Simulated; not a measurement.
# LiMg (P-6m2): phonon inputs changed

Aim: a phonon run on LiMg (P-6m2) at the usual settings, then tests of other inputs against it.

Main program and level: unnamed code; DFT PBEsol, scalar-relativistic, plane waves, PAW.

## (1) Set-up

It takes space group P-6m2 (No. 187, hexagonal). The conventional cell has a = 3.105 Å, b = 3.105 Å, c = 5.033 Å, α = 90.00°, β = 90.00°, γ = 120.00°. Li has 6 Mg at 3.09 Å and 6 Li at 3.11 Å nearest. Nearest to Mg lie 6 Li at 3.09 Å and 6 Mg at 3.11 Å. Farther neighbours are not listed.

## (2) Zone-centre response

The cell comes from relaxations at this level that are not shown. The zone centre comes first: it holds the modes that light can see, as far as symmetry allows. No field response is asked, since the mesh shows no gap.

input.yaml

```yaml
crystal:
  lattice:
    - [3.1054107774, 0.0, 0.0]
    - [-1.5527053887, 2.6893646224, 0.0]
    - [0.0, 0.0, 5.0327798343]
  atoms:
    - { symbol: Li, position: [0.0, 0.0, 0.0] }
    - { symbol: Mg, position: [0.6666666667, 0.3333333333, 0.5] }
kpoints:
  mp_grid: { grid: [15, 15, 8] }
hamiltonian:
  xc: pbesol
scf:
  occupations: { method: methfessel_paxton, width: 0.15 }
output:
  eigenvalues: true
phonons:
  method: dfpt
```

On the command line:

```bash
dft run input.yaml --threads 4 --pin off --max-ram 7168MiB --backend cpu --events-out ev --progress --plain --runs-dir out
```

Numbers of over 12 decimals in the logs are rounded to 6 here.

The log of the run:

```text
zone centre: on kpoints.mp_grid the ground state, and the responses unless they are solved on pairs of k-points, stand on 320 of the mesh's 1800 k-points, reduced under 4 symmetry operations, with k and −k counted as one. Each operation leaves every solved displacement unchanged or reverses it
Engine: dft, aarch64-unknown-linux-gnu
Pseudopotentials: kind: paw
Pseudopotential: Li, paw, valence charge 3, recommended cutoff 420 eV (normal), Li.paw
Pseudopotential: Mg, paw, valence charge 10, recommended cutoff 420 eV (normal), Mg.paw
Functional definition: PBEsol
  exchange = pbesol_x
  correlation = pbesol_c
Crystal: 2 atoms, lattice volume = 42.032 Å³
Basis set: ecut = 420 eV, 833 PW (Γ), exchange–correlation on 48×48×72 points (8 copies of the dense FFT grid, shifted against one another)
Bands: 11, of which v1, the nominal top of the filled ones, is band 7 counted from 1 (6 counted from 0)
Symmetry: 12 space group operations
k-points: 320 of 1800 (irreducible under 4 space group operations, time reversal used)
Non-local potential: Li, projectors of the file, l = 0: 3, l = 1: 2, l = 2: 1
Non-local potential: Mg, projectors of the file, l = 0: 3, l = 1: 2, l = 2: 1
PAW form: soft (Blöchl's): semilocal exchange-correlation on the pseudo side does not see the compensation charge
PAW frozen core: Mg, regenerated for the run's functional, and the local potential with it (the file was generated under x = pbe(κ = 0.804, μ = 0.219515), c = pbe(β = 0.066725))
PAW one-centre angular grid: Li, 110 points (default); XC on 64 Gauss nodes
PAW one-centre angular grid: Mg, 110 points (default); XC on 64 Gauss nodes
Initial density: superposition of atomic densities (neutral atoms: chi_scale 0, normalization atom), corrected by the library's trained network
Initial wavefunctions: pseudopotential atomic-orbital guess
Functional: x = pbesol(κ = 0.804, μ = 0.123457), c = pbesol(β = 0.046)
SCF iter   1: F=—  HF=-2115.102483 eV  |F-HF|=—  |Δ(HF+E_count)|=         —  Δρ=1.78e-3  dr2=6.29e-4  ethr=1.77e-3  ⟨swp⟩=5.0  Hψ=19979  notcnv=0
preconditioner: auto → none  [metal: Δε(μ)=0.027 eV  Ē_g=7.362 eV  σ=0.150 eV  W_gap=0.15  n_scr=2 (ndim 8)  ℏωp=9.9 eV  f_vac=0.000  D(μ)=1.30/eV (n_scr^D=8)  sad-step TF]
SCF iter   2: F=—  HF=-2115.101381 eV  |F-HF|=—  |Δ(HF+E_count)|=   1.10e-3  S|Δr|=    0.00e0  Δρ=8.51e-4  dr2=1.78e-4  ethr=4.84e-6  ⟨swp⟩=2.6  Hψ=8197  notcnv=0
SCF iter   3: F=—  HF=-2115.101213 eV  |F-HF|=—  |Δ(HF+E_count)|=   1.68e-4  S|Δr|=    0.00e0  Δρ=1.81e-4  dr2=3.75e-5  ethr=1.37e-6  ⟨swp⟩=2.0  Hψ=5546  notcnv=0
SCF iter   4: F=—  HF=-2115.101201 eV  |F-HF|=—  |Δ(HF+E_count)|=   1.19e-5  S|Δr|=    0.00e0  Δρ=7.05e-5  dr2=3.28e-6  ethr=2.88e-7  ⟨swp⟩=1.6  Hψ=3692  notcnv=0
SCF iter   5: F=—  HF=-2115.101202 eV  |F-HF|=—  |Δ(HF+E_count)|=   5.65e-7  S|Δr|=    0.00e0  Δρ=3.61e-5  dr2=7.80e-7  ethr=2.52e-8  ⟨swp⟩=2.0  Hψ=5053  notcnv=0
SCF iter   6: F=—  HF=-2115.101201 eV  |F-HF|=—  |Δ(HF+E_count)|=   6.39e-7  S|Δr|=    0.00e0  Δρ=1.26e-5  dr2=9.37e-8  ethr=6.00e-9  ⟨swp⟩=2.2  Hψ=4798  notcnv=0
SCF iter   7: F=—  HF=-2115.101201 eV  |F-HF|=—  |Δ(HF+E_count)|=   4.45e-8  S|Δr|=    0.00e0  Δρ=4.70e-7  dr2=1.03e-10  ethr=7.21e-10  ⟨swp⟩=2.1  Hψ=4865  notcnv=0
SCF iter   8: F=—  HF=-2115.101201 eV  |F-HF|=—  |Δ(HF+E_count)|=  2.77e-11  S|Δr|=    0.00e0  Δρ=2.36e-7  dr2=3.00e-11  ethr=1.00e-12  ⟨swp⟩=6.1  Hψ=13889  notcnv=0
SCF iter   9: F=-2115.101201 eV  HF=-2115.101201 eV  |F-HF|=4.55e-13  |Δ(HF+E_count)|=  1.32e-11  S|Δr|=    0.00e0  Δρ=1.32e-8  dr2=7.86e-14  ethr=1.00e-12  ⟨swp⟩=5.0  Hψ=11644  notcnv=0
SCF 1 converged in 9 iterations: F = -2115.101201 eV  dr2 = 7.86e-14
  greatest PAW one-centre occupation: 1.000 electrons in one spin orbital (limit 2), on the Mg atom at site 1 (counted from 0), in its partial waves of l = 0
DFPT response loops at Γ: preconditioner auto → Kerker (q_TF=auto, 2.244 Å⁻¹) (partly filled bands, converged f_vac=0.000); β = 1.00, the filter's whole step (`scf.mixing.beta` (0.50) is not read by the response loops under this deck's `scf.mixing.preconditioner`; to damp them name `kerker` or `kerker_dos`, under which they read `scf.mixing.beta`, and type it under 1.00, their step now; both keys bind the ground state too); Broyden in place of MSR1
SCF converged after 9 iterations
Stability not checked: this state was not tested for a lower state beside it, because cold or Methfessel-Paxton smearing, or corrected tetrahedra, fill the levels in a way that the test cannot read (fill_not_monotonic; see scf.lower_state_search)
Free energy (F): -2115.101201 eV
Harris-Foulkes:  -2115.101201 eV  (|F-HF|=4.55e-13)
Internal energy: -2115.099381 eV  (E = F + TS)
E sigma→0 (E₀):  -2115.100746 eV
Entropy (-TS):   -0.001820 eV (-0.910 meV/atom)
Fermi energy:    3.501543 eV
Step filling:    the computed levels leave a gap of 0.0000 eV = 0.0 smearing widths at the electron count; against every level under it full and every level over it empty, smearing changes F+E_penalty+E_count by -0.959 meV and its σ→0 estimate by -0.504 meV
--- Per-component energies (eV) ---
  E_band       = -458.192614
  E_kinetic    = 96.156187
  E_local      = -1925.237893  (includes V_loc(G=0)·N_el)
  E_nonlocal   = 63.251782
  E_hartree    = 697.759726
  E_xc         = -38.094611
  E_vxc        = -49.379039  (∫ρ·V_xc dr)
  E_paw        = -300.860372  (= ΣΔE_a)
  E_vpaw       = -38.503107  (= ΣTr[D̂ρ^β])
  E_aug_tail   = 0.000014  (compensation charges beyond the density's cutoff)
  E_ewald      = -708.133076
  E_core_change = 0.058862  (= ΣΔE_core)
  E_smearing   = -0.001820  (= −TS)
  E_closure    = 0.000000  (closes the sum)
  Σ components = -2115.101201   (vs F -2115.101201, Δ=0.00e0)
--- Band table (eV; the first three rows and the last of 320) ---
  k-point 0: bands = [... 3 lower, -38.9177, -38.9177, -2.2069, 2.6955, 4.6881, 15.1195, 15.1195, 16.9022]
  k-point 1: bands = [... 3 lower, -38.9177, -38.9177, -2.1519, 2.1840, 5.3822, 15.2004, 15.2004, 16.4704]
  k-point 2: bands = [... 3 lower, -38.9177, -38.9177, -2.0011, 1.3905, 6.7312, 14.4503, 15.4397, 15.4397]
  k-point 319: bands = [... 3 lower, -38.9374, -38.9302, 1.6190, 3.1355, 6.7619, 7.9067, 8.5924, 9.6510]
--- Phonons (Γ-DFPT): 4 representative perturbations + reference, on 320 of 1800 k-points (Σ response iterations 13) ---
  k mesh reduced under 4 symmetry operations, with k and −k counted as one. Each operation leaves every solved displacement unchanged or reverses it
  ASR residual: 1.619e-5 → 0.000e0 eV/Å²; symmetrization residual: 1.226e-6 eV/Å²
  ASR residual per site (eV/Å²): 1.60e-6 1.62e-5
  Γ frequencies (cm⁻¹): 0.00 0.00 0.00 146.33 146.33 315.39
  non-analytic LO–TO correction: not included (Born effective charges unavailable; polar crystals: no LO–TO splitting at Γ)
```

The job ended after 18 s (4 threads of Arm Neoverse V1, shared host; peak memory 0.63 GiB).

Numbers from this step:

```yaml
volume_per_atom: 21.02 Å³
gap_on_the_k_mesh: 0 eV
sum_rule_residual_before_enforcement: 1.62e-5 eV/Å²
point_group: -6m2
highest_optical_mode_at_the_zone_centre_no_lo_to_term: 315.4 cm⁻¹
lowest_optical_zone_centre_mode: 146.3 cm⁻¹
```

Patterns of degenerate modes are one choice out of their space. Modes at Γ, with each element's share of the kinetic energy:

```
mode  frequency (cm⁻¹)  symmetry  Li %  Mg %
   1               0.0  acoustic    22    78
   2               0.0  acoustic    22    78
   3               0.0  acoustic    22    78
   4             146.3        E'    78    22
   5             146.3        E'    78    22
   6             315.4      A2''    78    22
```

Displacements in mode 5 (146.3 cm⁻¹), the largest set to 1:
```
Li1  1.00  0.00  0.00
Mg2 -0.29  0.00  0.00
```

Displacements in mode 6 (315.4 cm⁻¹), the largest set to 1:
```
Li1  0.00  0.00  1.00
Mg2  0.00  0.00 -0.29
```

Before it was imposed, the acoustic sum rule was missed by 1.6e-5 eV/Å². Small misses are needed for a sound result but don't prove that mesh and cutoff are converged. The lowest optical mode is real, 146 cm⁻¹.

## (3) Phonons on a q mesh

Stability and thermal properties need the whole zone. Linear response on a 3×3×2 q mesh gives force constants as far as a supercell of that size would.

input.yaml, the sections that differ from step 2:

```yaml
phonons:
  method: dfpt
  qmesh: [3, 3, 2]
  temperatures: { t_max: 1000, t_step: 50 }
  qpath:
    path:
      - [[0.0, 0.0, 0.0], [0.5, 0.0, 0.0], [0.33333333, 0.33333333, 0.0], [0.0, 0.0, 0.0], [0.0, 0.0, 0.5], [0.5, 0.0, 0.5], [0.33333333, 0.33333333, 0.5], [0.0, 0.0, 0.5]]
      - [[0.5, 0.0, 0.5], [0.5, 0.0, 0.0]]
      - [[0.33333333, 0.33333333, 0.5], [0.33333333, 0.33333333, 0.0]]
    npoints: 10
# crystal, kpoints, hamiltonian, scf, output: as in step 2
```

The log of the run:

```text
[...]
Crystal: 2 atoms, lattice volume = 42.032 Å³
Basis set: ecut = 420 eV, 833 PW (Γ), exchange–correlation on 48×48×72 points (8 copies of the dense FFT grid, shifted against one another)
Bands: 11, of which v1, the nominal top of the filled ones, is band 7 counted from 1 (6 counted from 0)
Symmetry: 12 space group operations
k-points: 135 of 1800 (time reversal used)
[...]
SCF iter   1: F=—  HF=-2115.102485 eV  |F-HF|=—  |Δ(HF+E_count)|=         —  Δρ=1.78e-3  dr2=6.27e-4  ethr=1.77e-3  ⟨swp⟩=5.0  Hψ=8445  notcnv=0
[...]
SCF iter   9: F=-2115.101201 eV  HF=-2115.101201 eV  |F-HF|=4.55e-13  |Δ(HF+E_count)|=  1.00e-11  S|Δr|=    0.00e0  Δρ=1.52e-8  dr2=9.66e-14  ethr=1.00e-12  ⟨swp⟩=4.9  Hψ=4895  notcnv=0
SCF 1 converged in 9 iterations: F = -2115.101201 eV  dr2 = 9.66e-14
[...]
phonons: the bands overlap, so this run is a metal and interpolates without the dipole-dipole term. If the crystal is really an insulator or semiconductor, its LO-TO splitting is missing
NSCF: frozen V_eff on 135 k-points
WARN: eigensolver did not converge in 3 slots of this pass, the one above among them; of largest residual over every band (k=13): 1 band(s) unlocked (lowest unlocked band 10, counted from 0; max residual 4.96e-6 eV among the unlocked bands, 4.96e-6 eV over every band); of lowest unlocked band (k=13): band 10
[...]
DFPT response loops at q = (0, 0, 0) (fractional): preconditioner auto → Kerker (q_TF=auto, 2.244 Å⁻¹) (partly filled bands, converged f_vac=0.000); β = 1.00, the filter's whole step (`scf.mixing.beta` (0.50) is not read by the response loops under this deck's `scf.mixing.preconditioner`; to damp them name `kerker` or `kerker_dos`, under which they read `scf.mixing.beta`, and type it under 1.00, their step now; both keys bind the ground state too); Broyden in place of MSR1
[...]
SCF converged after 9 iterations
[...]
Free energy (F): -2115.101201 eV
[...]
Internal energy: -2115.099381 eV  (E = F + TS)
E sigma→0 (E₀):  -2115.100746 eV
Entropy (-TS):   -0.001820 eV (-0.910 meV/atom)
Fermi energy:    3.501543 eV
[...]
--- Band table (eV; the first three rows and the last of 135) ---
  k-point 0: bands = [... 3 lower, -38.9177, -38.9177, -2.2069, 2.6955, 4.6881, 15.1195, 15.1195, 16.9022]
  k-point 1: bands = [... 3 lower, -38.9177, -38.9177, -2.1519, 2.1840, 5.3822, 15.2004, 15.2004, 16.4704]
  k-point 2: bands = [... 3 lower, -38.9177, -38.9177, -2.0011, 1.3905, 6.7312, 14.4503, 15.4397, 15.4397]
  k-point 134: bands = [... 3 lower, -38.9411, -38.9367, 4.2502, 4.7844, 5.2124, 5.6933, 6.2662, 8.3416]
--- Phonons (Γ-DFPT): 4 representative perturbations + reference (Σ response iterations 13) ---
  ASR residual: 1.943e-5 → 0.000e0 eV/Å²; symmetrization residual: 1.249e-6 eV/Å²
  ASR residual per site (eV/Å²): 1.69e-6 1.94e-5
  Γ frequencies (cm⁻¹): 0.00 0.00 0.00 146.33 146.33 315.39
--- Phonons (arbitrary-q DFPT): 6 irreducible q on the 3×3×2 mesh ---
  q = [0.0000, 0.0000, 0.0000] (star 1, of the zone-centre solve; hermiticity 1.27e-6, symmetrization 1.32e-12): -0.00 -0.00 0.00 146.33 146.33 315.39
  q = [0.0000, 0.0000, -0.5000] (star 1, 4 solved perturbations in 910 linear systems a pass and spin channel, the states on 320 of 1800 k-point pairs; hermiticity 9.01e-13, symmetrization 4.32e-12): 71.75 71.75 110.68 110.68 142.32 289.81
  q = [0.0000, 0.3333, 0.0000] (star 6, 6 solved perturbations on 600 of 1800 k-point pairs; hermiticity 8.06e-7, symmetrization 3.27e-14): 98.10 113.14 208.49 212.40 270.76 298.26
[...]
sum rule: each row above includes the acoustic sum rule's correction from the zone centre's row sums; it moved no ω² by more than (0.47 cm⁻¹)²
  mesh force constants: q→R imaginary residual 0.00e0; ASR residual 1.943e-5 → 0.000e0 eV/Å²; symmetrization residual 1.776e-15 eV/Å²
  interpolated dispersion: 93 rows × 6 modes
  density of states and harmonic sums: on the 24×24×12 q-mesh, interpolated from the force constants of a 3×3×2 supercell (no non-analytic term)
  largest difference from the sums on the solved wave vectors: F 3.23e-2 eV, S 4.67e-5 and C_V 1.43e-5 eV/K
  zero-point energy: 0.074996 eV/cell   skipped modes (ω ≤ 0): 3   left out of the sums: 7.23e-5 of the cell's modes: C_V's classical limit lies that fraction below 3 k_B per atom; for a crystal, a wire or a layer, F and S can be off by more, and a phonons.interpolated_qmesh denser along its periods is the remedy for the sampling
```

Run time: 1.9 min. Hardware: 4 threads; peak memory 0.88 GiB; 6.9 min of CPU time.

This step gave:

```
sum-rule residual before enforcement                    : 1.94e-5 eV/Å²
lowest frequency on the path                            : 0 cm⁻¹
highest frequency on the path or at a solved wavevector : 315.4 cm⁻¹
mean frequency                                          : 201.6 cm⁻¹
Debye temperature (second moment)                       : 398 K
logarithmic mean frequency                              : 186.4 cm⁻¹
lowest mode on the q mesh (acoustic modes at Γ apart)   : 71.75 cm⁻¹
zero-point energy per atom                              : 37.5 meV
heat capacity at 300 K                                  : 22.90 J/(mol atoms K)
vibrational entropy at 300 K                            : 28.80 J/(mol atoms K)
```

Frequencies (cm⁻¹) solved at each irreducible wavevector; negative means imaginary. Frequencies by wavevector, by row:

```
q in reciprocal lattice units  star  mode 1  mode 2  mode 3  mode 4  mode 5  mode 6
                        0 0 0     1       0       0       0   146.3   146.3   315.4
                     0 0 -0.5     1    71.8    71.8   110.7   110.7   142.3   289.8
                   0 0.3333 0     6    98.1   113.1   208.5   212.4   270.8   298.3
                0 0.3333 -0.5     6   117.4   147.7   198.4   205.5   271.4   294.9
              0.3333 0.3333 0     2   147.5     207   222.7   258.5   282.5   291.7
           0.3333 0.3333 -0.5     2    96.5   186.3   222.6   273.3     280   306.9
```

Symmetry leaves 6 wavevectors to solve. The lowest mode among them, the acoustic zeros apart, lies at q = (0, 0, -0.5) and is real, 71.8 cm⁻¹.

## (4) Test: the unrelaxed cell

The change under test: the unrelaxed cell. Away from rest the second derivatives are not those of a minimum. Against the base run the input also has a 2×2×2 q mesh, a 16×16×8 k mesh and a cap on SCF iterations.

input.yaml

```yaml
crystal:
  lattice:
    - [3.1084975175, 0.0, 0.0]
    - [-1.5542487587, 2.6920378177, 0.0]
    - [0.0, 0.0, 5.02546768]
  atoms:
    - { symbol: Li, position: [0.0, 0.0, 0.0] }
    - { symbol: Mg, position: [0.66666667, 0.33333333, 0.5] }
kpoints:
  mp_grid: { grid: [16, 16, 8] }
hamiltonian:
  xc: pbesol
scf:
  occupations: { method: methfessel_paxton, width: 0.15 }
  max_iter: 100
output:
  eigenvalues: true
phonons:
  method: dfpt
  qmesh: [2, 2, 2]
  temperatures: { t_max: 1000, t_step: 50 }
  qpath:
    path:
      - [[0.0, 0.0, 0.0], [0.5, 0.0, 0.0], [0.33333333, 0.33333333, 0.0], [0.0, 0.0, 0.0], [0.0, 0.0, 0.5], [0.5, 0.0, 0.5], [0.33333333, 0.33333333, 0.5], [0.0, 0.0, 0.5]]
      - [[0.5, 0.0, 0.5], [0.5, 0.0, 0.0]]
      - [[0.33333333, 0.33333333, 0.5], [0.33333333, 0.33333333, 0.0]]
    npoints: 10
```

The log of the run:

```text
[...]
Crystal: 2 atoms, lattice volume = 42.054 Å³
Basis set: ecut = 420 eV, 833 PW (Γ), exchange–correlation on 48×48×72 points (8 copies of the dense FFT grid, shifted against one another)
Bands: 11, of which v1, the nominal top of the filled ones, is band 7 counted from 1 (6 counted from 0)
Symmetry: 12 space group operations
k-points: 150 of 2048 (time reversal used)
[...]
SCF iter   1: F=—  HF=-2115.106408 eV  |F-HF|=—  |Δ(HF+E_count)|=         —  Δρ=1.87e-3  dr2=9.63e-4  ethr=1.77e-3  ⟨swp⟩=5.0  Hψ=9394  notcnv=0
[...]
SCF iter   8: F=-2115.105000 eV  HF=-2115.105000 eV  |F-HF|=1.82e-12  |Δ(HF+E_count)|=  7.41e-11  S|Δr|=    0.00e0  Δρ=4.18e-8  dr2=1.12e-12  ethr=1.00e-12  ⟨swp⟩=4.5  Hψ=7849  notcnv=0
SCF 1 converged in 8 iterations: F = -2115.105000 eV  dr2 = 1.12e-12
[...]
SCF converged after 8 iterations
[...]
Free energy (F): -2115.105000 eV
[...]
Internal energy: -2115.105852 eV  (E = F + TS)
E sigma→0 (E₀):  -2115.105213 eV
Entropy (-TS):   0.000852 eV (0.426 meV/atom)
Fermi energy:    3.549706 eV
[...]
--- Band table (eV; the first three rows and the last of 150) ---
  k-point 0: bands = [... 3 lower, -38.9412, -38.9412, -2.2130, 2.7056, 4.7062, 15.0839, 15.0839, 16.8584]
  k-point 1: bands = [... 3 lower, -38.9412, -38.9412, -2.1579, 2.1933, 5.4018, 15.1652, 15.1652, 16.5061]
  k-point 2: bands = [... 3 lower, -38.9412, -38.9412, -2.0070, 1.3982, 6.7542, 14.4918, 15.4059, 15.4059]
  k-point 149: bands = [... 3 lower, -38.9622, -38.9579, 3.9078, 4.9345, 4.9855, 5.9545, 6.4217, 8.4077]
[...]
ASR residual: 5.193e-5 → 0.000e0 eV/Å²; symmetrization residual: 1.747e-6 eV/Å²
  ASR residual per site (eV/Å²): 2.80e-6 5.19e-5
  Γ frequencies (cm⁻¹): 0.00 0.00 0.00 151.21 151.21 316.89
--- Phonons (arbitrary-q DFPT): 4 irreducible q on the 2×2×2 mesh ---
[...]
interpolated dispersion: 93 rows × 6 modes
[...]
```

Run time: 62 s. Hardware: 4 threads; peak memory 0.67 GiB.

The run finished. A setting was moved off its sound value on purpose, so it serves as a test and not as the result.

The fault put into the input: phonons at the unrelaxed input cell.

(Continued in part 2 of 2.)

[Logs are printed without paths, hosts, clocks, repeated set-up lines and the standing remarks that a program may print on its own settings, such as how far it seeks lower states.]

[Hosts, paths, dates, database ids (printed as entryN), source tags and the programs' standing remarks are cut or masked in the printed files.]
